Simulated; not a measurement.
# Magnetic state of CaFe2As2 from several starts

A self-consistent run ends on one state, which hangs on the start. Several orders of CaFe2As2 are therefore started and their energies compared.

Method: PBE; plane-wave spin-polarised DFT, collinear, PAW, self-consistent single point; PAW set soft_1.

Experimental background.

“Low energy spin dynamics in the antiferromagnetic phase of CaFe2As2” (2009, arxiv:0902.4492) quotes from earlier work for CaFe2As2, orthorhombic, antiferromagnetic (earlier neutron work quoted by the paper): moment (ordered moment per Fe) about 0.8 μB [Literature neutron value, given elsewhere in the paper as roughly 0.8; measured on …].

## 1. The structure

The structure is orthorhombic, space group Fmmm (No. 69). The conventional cell has a = 5.488 Å, b = 5.495 Å, c = 11.802 Å, α = 90.00°, β = 90.00°, γ = 90.00°. Nearest to Ca lie 8 As at 3.11 Å. Nearest to Fe lie 4 As at 2.45 Å. Nearest to As lie 4 Fe at 2.45 Å and 1 As at 2.92 Å and 4 Ca at 3.11 Å. Farther neighbours are not listed.

## 2. Order 1, typed as ferro ++

A self-consistent run from these starting moments shows which magnetic state they lead to.

All moments start parallel, the simplest order.

input.yaml

```yaml
crystal:
  lattice:
    - [0.0, 2.7476037344, 5.9011939204]
    - [2.7440008356, 0.0, 5.9011939204]
    - [2.7440008356, 2.7476037344, 0.0]
  atoms:
    - { symbol: Ca, position: [0.5, 0.5, 0.5] }
    - { symbol: Fe, position: [0.25, 0.25, 0.25], spin: 2.8 }
    - { symbol: Fe, position: [0.75, 0.75, 0.75], spin: 2.8 }
    - { symbol: As, position: [0.8762355, 0.8762355, 0.1237645] }
    - { symbol: As, position: [0.1237645, 0.1237645, 0.8762355] }
magnetization:
  spin_polarized: true
kpoints:
  mp_grid: { grid: [8, 8, 8] }
hamiltonian:
  xc: pbe
  pseudopotentials: { kind: paw, paw: { folder: soft_1 } }
scf:
  occupations: { method: fermi_dirac, width: 0.05 }
  lower_state_search: "off"
checkpoint:
  write: ground.run
  compress: false
  write_wavefunctions: false
  write_every: 100000
```

The run is started by

```bash
> dft run input.yaml --threads 4 --pin off --max-ram 8192MiB --backend cpu --events-out ev --progress --plain --runs-dir out
```

Numbers of over 12 decimals in the logs are rounded to 6 here.

The program printed:

```text
Engine: dft, aarch64-unknown-linux-gnu
Pseudopotentials: kind: paw
Pseudopotential: Ca, paw, valence charge 10, recommended cutoff 420 eV (normal), soft_1/Ca.paw
Pseudopotential: Fe, paw, valence charge 16, recommended cutoff 420 eV (normal), soft_1/Fe.paw
Pseudopotential: As, paw, valence charge 15, recommended cutoff 420 eV (normal), soft_1/As.paw
Functional definition: PBE
  parameter kappa = 0.804
  parameter beta = 0.066725
  exchange = pbe_x(kappa = kappa, mu = beta*pi^2/3)
  correlation = pbe_c(beta = beta)
Crystal: 5 atoms, lattice volume = 88.983 Å³
Basis set: ecut = 420 eV, 1759 PW (Γ)
Bands: 47, of which v1, the nominal top of the filled ones, is band 36 counted from 1 (35 counted from 0)
Symmetry: 8 space group operations
Space group: Fmmm (ITA 69), of the structure as read, at distance tolerance 4.5e-5 Å
Magnetic group: BNS 69.521 (UNI 619), of the structure as read, at distance tolerance 4.5e-5 Å
k-points: 95 of 512
Non-local potential: Ca, projectors of the file, l = 0: 3, l = 1: 2, l = 2: 2
Non-local potential: Fe, projectors of the file, l = 0: 3, l = 1: 2, l = 2: 3, l = 3: 1
Non-local potential: As, projectors of the file, l = 0: 2, l = 1: 2, l = 2: 3, l = 3: 1
PAW form: soft (Blöchl's): semilocal exchange-correlation on the pseudo side does not see the compensation charge
PAW one-centre angular grid: Ca, 110 points (default); XC on 64 Gauss nodes
PAW one-centre angular grid: Fe, 590 points (default); XC on 64 Gauss nodes
PAW one-centre angular grid: As, 590 points (default); XC on 64 Gauss nodes
Initial density: superposition of atomic densities (chi_scale 0.1, normalization cell, long waves kept (reshape's long-wave potential 0.02 eV rms))
Starting moments: Σ|m| = 5.6 μB on 2 of 5 sites
Initial wavefunctions: pseudopotential atomic-orbital guess
Functional: x = pbe(κ = 0.804, μ = 0.219515), c = pbe(β = 0.066725)
SCF iter   1: F=—  HF=-20494.216121 eV  |F-HF|=—  |Δ(HF+E_count)|=         —  Δρ=9.27e-2 (↑2.89e-2 ↓9.27e-2)  dr2=1.59e1  dr2_m=1.47e0  M=3.751 μB ∫|m|=4.046 μB  β_m=0.30  ethr=3.10e-3  ⟨swp⟩=7.9  Hψ=37914  notcnv=0  defer=20
preconditioner: auto → Kerker (q_TF=auto, 2.634 Å⁻¹)  [metal: Δε(μ)=0.002 eV  Ē_g=6.596 eV  σ=0.050 eV  W_gap=0.01  n_scr=32 (ndim 8)  ℏωp=20.8 eV  f_vac=0.000  D(μ)=6.63/eV (n_scr^D=78)]
spin=Collinear: Kerker preconditioning applied to the charge; magnetization (m = ρ↑ − ρ↓) channel mixes plain (no charge-response kernel on spin).
SCF iter   2: F=—  HF=-20493.155708 eV  |F-HF|=—  |Δ(HF+E_count)|=    1.06e0  Δρ=3.88e-2 (↑3.88e-2 ↓3.52e-2)  dr2=4.58e0  dr2_m=6.57e-2  M=4.950 μB ∫|m|=5.215 μB  β_m=1.00  ethr=3.10e-3  ⟨swp⟩=3.0  Hψ=20117  notcnv=0  defer=283
SCF iter   3: F=—  HF=-20492.756579 eV  |F-HF|=—  |Δ(HF+E_count)|=   3.99e-1  Δρ=1.57e-2 (↑1.43e-2 ↓1.57e-2)  dr2=1.19e0  dr2_m=9.34e-3  M=4.741 μB ∫|m|=5.114 μB  β_m=0.30  ethr=3.10e-3  ⟨swp⟩=2.6  Hψ=14389  notcnv=0  defer=305
SCF iter   4: F=—  HF=-20492.409339 eV  |F-HF|=—  |Δ(HF+E_count)|=   3.47e-1  Δρ=5.85e-3 (↑5.85e-3 ↓5.28e-3)  dr2=9.34e-2  dr2_m=5.39e-3  M=4.825 μB ∫|m|=5.180 μB  β_m=1.00  ethr=1.65e-3  ⟨swp⟩=3.4  Hψ=17752  notcnv=0  defer=322
SCF iter   5: F=—  HF=-20492.411851 eV  |F-HF|=—  |Δ(HF+E_count)|=   2.51e-3  Δρ=6.57e-3 (↑2.90e-3 ↓6.57e-3)  dr2=6.76e-2  dr2_m=5.70e-3  M=4.915 μB ∫|m|=5.283 μB  β_m=1.00  ethr=1.30e-4  ⟨swp⟩=3.0  Hψ=16630  notcnv=0  defer=342
SCF iter   6: F=—  HF=-20492.411968 eV  |F-HF|=—  |Δ(HF+E_count)|=   1.17e-4  Δρ=1.57e-3 (↑1.57e-3 ↓1.52e-3)  dr2=8.94e-3  dr2_m=6.36e-5  M=4.909 μB ∫|m|=5.288 μB  β_m=0.30  ethr=9.38e-5  ⟨swp⟩=2.8  Hψ=17036  notcnv=0  defer=356
SCF iter   7: F=—  HF=-20492.415394 eV  |F-HF|=—  |Δ(HF+E_count)|=   3.43e-3  Δρ=1.33e-3 (↑7.76e-4 ↓1.33e-3)  dr2=3.30e-3  dr2_m=2.05e-4  M=4.890 μB ∫|m|=5.271 μB  β_m=0.30  ethr=1.24e-5  ⟨swp⟩=2.0  Hψ=15492  notcnv=0  defer=354
Mixer restart at iter 7: flushing history
spin-set hold released at iteration 7 (site moments contracting): the magnetisation degrees of freedom join the quasi-Newton model from the next iteration; the mixer history was flushed
SCF iter   8: F=—  HF=-20492.418859 eV  |F-HF|=—  |Δ(HF+E_count)|=   3.46e-3  Δρ=6.59e-4 (↑4.70e-4 ↓6.59e-4)  dr2=9.17e-4  dr2_m=8.58e-5  M=4.898 μB ∫|m|=5.281 μB  β_m=0.56  ethr=4.59e-6  ⟨swp⟩=2.0  Hψ=10143  notcnv=0  defer=354
SCF iter   9: F=—  HF=-20492.423465 eV  |F-HF|=—  |Δ(HF+E_count)|=   4.61e-3  Δρ=1.84e-3 (↑1.35e-3 ↓1.84e-3)  dr2=9.48e-3  dr2_m=1.18e-4  M=4.886 μB ∫|m|=5.273 μB  β_m=0.45  ethr=1.27e-6  ⟨swp⟩=2.0  Hψ=16841  notcnv=0  defer=354
SCF iter  10: F=—  HF=-20492.422840 eV  |F-HF|=—  |Δ(HF+E_count)|=   6.25e-4  Δρ=3.38e-4 (↑1.98e-4 ↓3.38e-4)  dr2=1.13e-4  dr2_m=4.02e-5  M=4.903 μB ∫|m|=5.291 μB  β_m=0.67  ethr=1.27e-6  ⟨swp⟩=2.0  Hψ=16212  notcnv=0  defer=349
SCF iter  11: F=—  HF=-20492.422914 eV  |F-HF|=—  |Δ(HF+E_count)|=   7.38e-5  Δρ=1.36e-4 (↑8.92e-5 ↓1.36e-4)  dr2=2.39e-5  dr2_m=6.59e-6  M=4.906 μB ∫|m|=5.294 μB  β_m=0.73  ethr=1.57e-7  ⟨swp⟩=2.2  Hψ=11632  notcnv=0  defer=349
SCF iter  12: F=—  HF=-20492.422926 eV  |F-HF|=—  |Δ(HF+E_count)|=   1.25e-5  Δρ=7.84e-5 (↑3.93e-5 ↓7.84e-5)  dr2=1.11e-5  dr2_m=4.76e-7  M=4.907 μB ∫|m|=5.297 μB  β_m=0.84  ethr=3.33e-8  ⟨swp⟩=2.0  Hψ=13838  notcnv=0  defer=349
SCF iter  13: F=—  HF=-20492.422926 eV  |F-HF|=—  |Δ(HF+E_count)|=   2.20e-7  Δρ=1.62e-5 (↑9.07e-6 ↓1.62e-5)  dr2=9.62e-7  dr2_m=2.28e-8  M=4.907 μB ∫|m|=5.297 μB  β_m=0.92  ethr=1.55e-8  ⟨swp⟩=2.0  Hψ=9953  notcnv=0  defer=349
SCF iter  14: F=—  HF=-20492.422926 eV  |F-HF|=—  |Δ(HF+E_count)|=   2.61e-7  Δρ=2.50e-5 (↑1.60e-5 ↓2.50e-5)  dr2=1.91e-6  dr2_m=2.12e-8  M=4.907 μB ∫|m|=5.297 μB  β_m=0.92  ethr=1.34e-9  ⟨swp⟩=2.7  Hψ=14992  notcnv=0  defer=349
SCF iter  15: F=-20492.422926 eV  HF=-20492.422926 eV  |F-HF|=1.06e-8  |Δ(HF+E_count)|=   1.67e-7  Δρ=1.54e-6 (↑1.54e-6 ↓1.28e-6)  dr2=1.10e-8  dr2_m=4.13e-10  M=4.907 μB ∫|m|=5.297 μB  ethr=1.39e-10  ⟨swp⟩=2.0  Hψ=23612  notcnv=0
SCF 1 converged in 15 iterations: F = -20492.422926 eV  dr2 = 1.10e-8
  greatest PAW one-centre occupation: 1.001 electrons in one spin orbital (limit 2), on the Fe atom at site 2 (counted from 0), in its partial waves of l = 1
SCF converged after 15 iterations
Magnetization: 4.9073 μB (38.4536 up, 33.5464 down)
Absolute magnetization: 5.3008 μB (∫|ρ↑−ρ↓|, with the PAW one-centre terms)
Spin contamination: 0.1824 ħ² per cell (⟨S²⟩ above its minimum at these occupations)
Per-site moments (μB) at R_I (Å): [(0.042544, 1.282287), (2.385124, 1.009527), (2.385124, 1.009527), (-0.026254, 1.009527), (-0.026254, 1.009527)]
Free energy (F): -20492.422926 eV
Harris-Foulkes:  -20492.422926 eV  (|F-HF|=1.06e-8)
Internal energy: -20492.396165 eV  (E = F + TS)
E sigma→0 (E₀):  -20492.409546 eV
Entropy (-TS):   -0.026761 eV (-5.352 meV/atom)
Fermi energy:    12.372305 eV
--- Per-component energies (eV) ---
  E_band       = -1130.826160
  E_kinetic    = 1110.054548
  E_local      = -10673.841068  (includes V_loc(G=0)·N_el)
  E_nonlocal   = -110.110285
  E_hartree    = 5043.712923
  E_xc         = -489.968053
  E_vxc        = -590.629359  (∫ρ·V_xc dr)
  E_paw        = -7660.252925  (= ΣΔE_a)
  E_vpaw       = -953.717601  (= ΣTr[D̂ρ^β])
  E_aug_tail   = -0.002026  (compensation charges beyond the density's cutoff)
  E_ewald      = -7711.989280
  E_smearing   = -0.026761  (= −TS)
  E_closure    = -0.000000  (closes the sum)
  Σ components = -20492.422926   (vs F -20492.422926, Δ=0.00e0)
```

The job ended after 25 s (4 threads of Arm Neoverse V1, shared host; peak memory 0.79 GiB).

Site moment by atom:

| atom | site moment (μB) |
| --- | --- |
| Ca1 | 0.04 |
| Fe2 | 2.39 |
| Fe3 | 2.39 |
| As4 | -0.03 |
| As5 | -0.03 |

The run ends ferromagnetic, with moments up to 2.39 μB.

## 3. Order 2, typed as antiferro q=(0,1/2,1/2) +−−+

Wavevectors q are in fractions of the reciprocal vectors of the first cell as typed.

Opposed moments come next; the k mesh has the same density, so that energies compare.

This order needs a doubled cell of 10 atoms.

input.yaml, the sections that differ from step 2:

```yaml
crystal:
  lattice:
    - [0.0, 2.7476037344, 5.9011939204]
    - [5.4880016712, 0.0, 11.8023878408]
    - [5.4880016712, 2.7476037344, 5.9011939204]
  atoms:
    - { symbol: Ca, position: [0.5, 0.0, 0.5] }
    - { symbol: Ca, position: [0.5, 0.5, 0.5] }
    - { symbol: Fe, position: [0.25, 0.0, 0.25], spin: 2.8 }
    - { symbol: Fe, position: [0.25, 0.5, 0.25], spin: -2.8 }
    - { symbol: Fe, position: [0.75, 0.0, 0.75], spin: -2.8 }
    - { symbol: Fe, position: [0.75, 0.5, 0.75], spin: 2.8 }
    - { symbol: As, position: [0.8762355, 0.3762355, 0.1237645] }
    - { symbol: As, position: [0.8762355, 0.8762355, 0.1237645] }
    - { symbol: As, position: [0.1237645, 0.6237645, 0.8762355] }
    - { symbol: As, position: [0.1237645, 0.1237645, 0.8762355] }
kpoints:
  mp_grid: { grid: [8, 4, 8] }
output:
  write_density: true
  write_potential: true
  elf: true
  volumetric_format: npy
# magnetization, hamiltonian, scf, checkpoint: as in step 2
```

The program printed:

```text
basis.fft_grid_basis auto: the FFT boxes are laid along the combinations [[1, 0, 0], [-2, 1, 0], [-1, 0, 1]] of the cell's own vectors, 6.509, 7.766 and 5.488 Å long. The dense box has 45×54×40 points. Along the cell's own vectors, as sized, it would have 45×90×60, 2.50 times as many. basis.fft_grid_basis: typed keeps the cell's own vectors: state it where this run's energies or levels are differenced outside the eng [...]
[...]
Crystal: 10 atoms, lattice volume = 177.966 Å³
Basis set: ecut = 420 eV, 3469 PW (Γ), FFT grids on a1, −2a1+a2, −a1+a3
Bands: 94, of which v1, the nominal top of the filled ones, is band 72 counted from 1 (71 counted from 0)
Symmetry: 8 space group operations
[...]
k-points: 55 of 256
[...]
Starting moments: Σ|m| = 11.2 μB on 4 of 10 sites
Starting magnetic order: antiferromagnet; a translation exchanges its spin sublattices: spin-degenerate at every k-point
[...]
SCF iter   1: F=—  HF=-40988.849361 eV  |F-HF|=—  |Δ(HF+E_count)|=         —  Δρ=7.31e-2 (↑7.31e-2 ↓7.31e-2)  dr2=3.47e1  dr2_m=3.63e0  M=0.000 μB ∫|m|=7.802 μB  β_m=0.30  ethr=3.10e-3  ⟨swp⟩=6.4  Hψ=20796  notcnv=0  defer=158
[...]
SCF iter  17: F=-40985.055593 eV  HF=-40985.055593 eV  |F-HF|=3.30e-8  |Δ(HF+E_count)|=   8.79e-8  Δρ=1.89e-6 (↑1.89e-6 ↓1.89e-6)  dr2=4.98e-8  dr2_m=3.82e-10  M=0.000 μB ∫|m|=9.729 μB  ethr=6.94e-11  ⟨swp⟩=8.6  Hψ=22632  notcnv=0
SCF 1 converged in 17 iterations: F = -40985.055593 eV  dr2 = 4.98e-8
[...]
SCF converged after 17 iterations
Magnetization: 0.0000 μB (72.0000 up, 72.0000 down)
Absolute magnetization: 9.7426 μB (∫|ρ↑−ρ↓|, with the PAW one-centre terms)
[...]
Per-site moments (μB) at R_I (Å): [(-1.025192710030781e-16, 1.282287), (3.357423038798794e-17, 1.282287), (2.173180, 1.009527), (-2.173180, 1.009527), (-2.173180, 1.009527), (2.173180, 1.009527), (2.76315223465476e-16, 1.009527), (-1.0408129097624029e-16, 1.009527), (-1.1489197248204693e-16, 1.009527), (7.516289794270883e-17, 1.009527)]
Free energy (F): -40985.055593 eV
[...]
Internal energy: -40985.005745 eV  (E = F + TS)
E sigma→0 (E₀):  -40985.030669 eV
Entropy (-TS):   -0.049848 eV (-4.985 meV/atom)
Fermi energy:    12.345517 eV
[...]
--- Band table (eV; the first three rows and the last of 110) ---
  k-point 0 ↑: bands = [... 68 lower, 11.5773, 11.6628, 11.7603, 12.4438, 12.6174, 13.0142, 13.1172, 13.1465, ... 18 higher]
  k-point 1 ↑: bands = [... 68 lower, 11.5676, 11.6764, 12.0542, 12.2782, 12.7365, 12.8419, 13.0584, 13.0667, ... 18 higher]
  k-point 2 ↑: bands = [... 68 lower, 11.6411, 11.6948, 12.0800, 12.1849, 12.5361, 12.8518, 13.0135, 13.1555, ... 18 higher]
  k-point 54 ↓: bands = [... 68 lower, 11.8928, 11.9891, 12.0041, 12.0249, 12.5417, 12.9449, 13.0419, 13.0889, ... 18 higher]
```

Run time: 40 s. Hardware: 4 threads; peak memory 1.4 GiB.

Site moment by atom:

| atom | site moment (μB) |
| --- | --- |
| Ca1 | 0.00 |
| Ca2 | 0.00 |
| Fe3 | 2.17 |
| Fe4 | -2.17 |
| Fe5 | -2.17 |
| Fe6 | 2.17 |
| As7 | 0.00 |
| As8 | 0.00 |
| As9 | 0.00 |
| As10 | 0.00 |

The run ends antiferromagnetic, with moments up to 2.17 μB, 21.0 meV an atom below the first run in free energy.

## 4. Start 3: antiferro q=(1/2,1/2,0) +−−+

The density is converged from the given moments; the state reached depends on that start.

The cell is doubled to 10 atoms to hold this order.

This run holds the same structure in another cell (a 6.509 → 13.019 Å, b 13.016 → 12.425 Å, c 8.514 → 3.883 Å, α 25.8 → 71.8°, β 40.1 → 72.6°, γ 34.7 → 17.4°).

input.yaml, the sections that differ from step 3:

```yaml
crystal:
  lattice:
    - [0.0, 5.4952074688, 11.8023878408]
    - [2.7440008356, 2.7476037344, 11.8023878408]
    - [2.7440008356, 2.7476037344, 0.0]
  atoms:
    - { symbol: Ca, position: [0.0, 0.5, 0.5] }
    - { symbol: Ca, position: [0.5, 0.5, 0.5] }
    - { symbol: Fe, position: [0.0, 0.25, 0.25], spin: 2.8 }
    - { symbol: Fe, position: [0.5, 0.25, 0.25], spin: -2.8 }
    - { symbol: Fe, position: [0.0, 0.75, 0.75], spin: -2.8 }
    - { symbol: Fe, position: [0.5, 0.75, 0.75], spin: 2.8 }
    - { symbol: As, position: [0.0, 0.8762355, 0.1237645] }
    - { symbol: As, position: [0.5, 0.8762355, 0.1237645] }
    - { symbol: As, position: [0.0, 0.1237645, 0.8762355] }
    - { symbol: As, position: [0.5, 0.1237645, 0.8762355] }
kpoints:
  mp_grid: { grid: [4, 8, 8] }
# magnetization, hamiltonian, scf, checkpoint: as in step 3
# output: removed
```

The program printed:

```text
[...]
Crystal: 10 atoms, lattice volume = 177.966 Å³
Basis set: ecut = 420 eV, 3519 PW (Γ)
Bands: 94, of which v1, the nominal top of the filled ones, is band 72 counted from 1 (71 counted from 0)
Symmetry: 8 space group operations
[...]
k-points: 55 of 256
[...]
Starting moments: Σ|m| = 11.2 μB on 4 of 10 sites
[...]
Free energy (F): -40984.685416 eV
[...]
Internal energy: -40984.601748 eV  (E = F + TS)
E sigma→0 (E₀):  -40984.643582 eV
Entropy (-TS):   -0.083669 eV (-8.367 meV/atom)
Fermi energy:    12.414933 eV
[...]
[key lines of the parts left out:]
SCF converged after 15 iterations
Magnetization: 0.0000 μB (72.0000 up, 72.0000 down)
```

Run time: 31 s. Hardware: 4 threads; peak memory 1.4 GiB; 2.1 min of CPU time.

Site moment by atom:

| atom | site moment (μB) |
| --- | --- |
| Ca1 | 0.00 |
| Ca2 | 0.00 |
| Fe3 | 2.29 |
| Fe4 | -2.29 |
| Fe5 | -2.29 |
| Fe6 | 2.29 |
| As7 | 0.03 |
| As8 | -0.03 |
| As9 | -0.03 |
| As10 | 0.03 |

The run ends antiferromagnetic, with moments up to 2.29 μB, 16.0 meV an atom above the first run in free energy.

## 5. Start 4: antiferro +−

input.yaml, the sections that differ from step 4:

```yaml
crystal:
  lattice:
    - [0.0, 2.7476037344, 5.9011939204]
    - [2.7440008356, 0.0, 5.9011939204]
    - [2.7440008356, 2.7476037344, 0.0]
  atoms:
    - { symbol: Ca, position: [0.5, 0.5, 0.5] }
    - { symbol: Fe, position: [0.25, 0.25, 0.25], spin: 2.8 }
    - { symbol: Fe, position: [0.75, 0.75, 0.75], spin: -2.8 }
    - { symbol: As, position: [0.8762355, 0.8762355, 0.1237645] }
    - { symbol: As, position: [0.1237645, 0.1237645, 0.8762355] }
kpoints:
  mp_grid: { grid: [8, 8, 8] }
# magnetization, hamiltonian, scf, checkpoint: as in step 4
```

The program printed:

```text
[...]
Crystal: 5 atoms, lattice volume = 88.983 Å³
Basis set: ecut = 420 eV, 1759 PW (Γ)
Bands: 47, of which v1, the nominal top of the filled ones, is band 36 counted from 1 (35 counted from 0)
Symmetry: 4 space group operations
[...]
k-points: 95 of 512 (time reversal used)
[...]
Starting moments: Σ|m| = 5.6 μB on 2 of 5 sites
[...]
Per-site moments (μB) at R_I (Å): [(-4.522138981775098e-6, 1.282287), (2.033912, 1.009527), (-2.033832, 1.009527), (-4.3037005157491814e-7, 1.009527), (-4.303700516732325e-7, 1.009527)]
Free energy (F): -20492.317983 eV
[...]
Internal energy: -20492.259654 eV  (E = F + TS)
E sigma→0 (E₀):  -20492.288819 eV
Entropy (-TS):   -0.058329 eV (-11.666 meV/atom)
Fermi energy:    12.450560 eV
[...]
[key lines of the parts left out:]
SCF converged after 23 iterations
Magnetization: 0.0001 μB (36.0000 up, 36.0000 down)
```

Wall time 50 s (4 threads); peak memory 0.74 GiB.

The run ends antiferromagnetic, with moments up to 2.03 μB, 21.0 meV an atom above the first run in free energy.

(Part 1 of 2 ends here.)

[Logs and program files are shortened in this print: banners, set-up blocks, solver, clock and traceback lines can be left out without a mark of their own.]

[Logs are printed without paths, hosts, clocks, repeated set-up lines and the standing remarks that a program may print on its own settings, such as how far it seeks lower states.]

[Hosts, paths, dates, database ids (printed as entryN), source tags and the programs' standing remarks are cut or masked in the printed files.]

[Where a cell is said to come from a database of computed structures, the database is the Materials Project.]
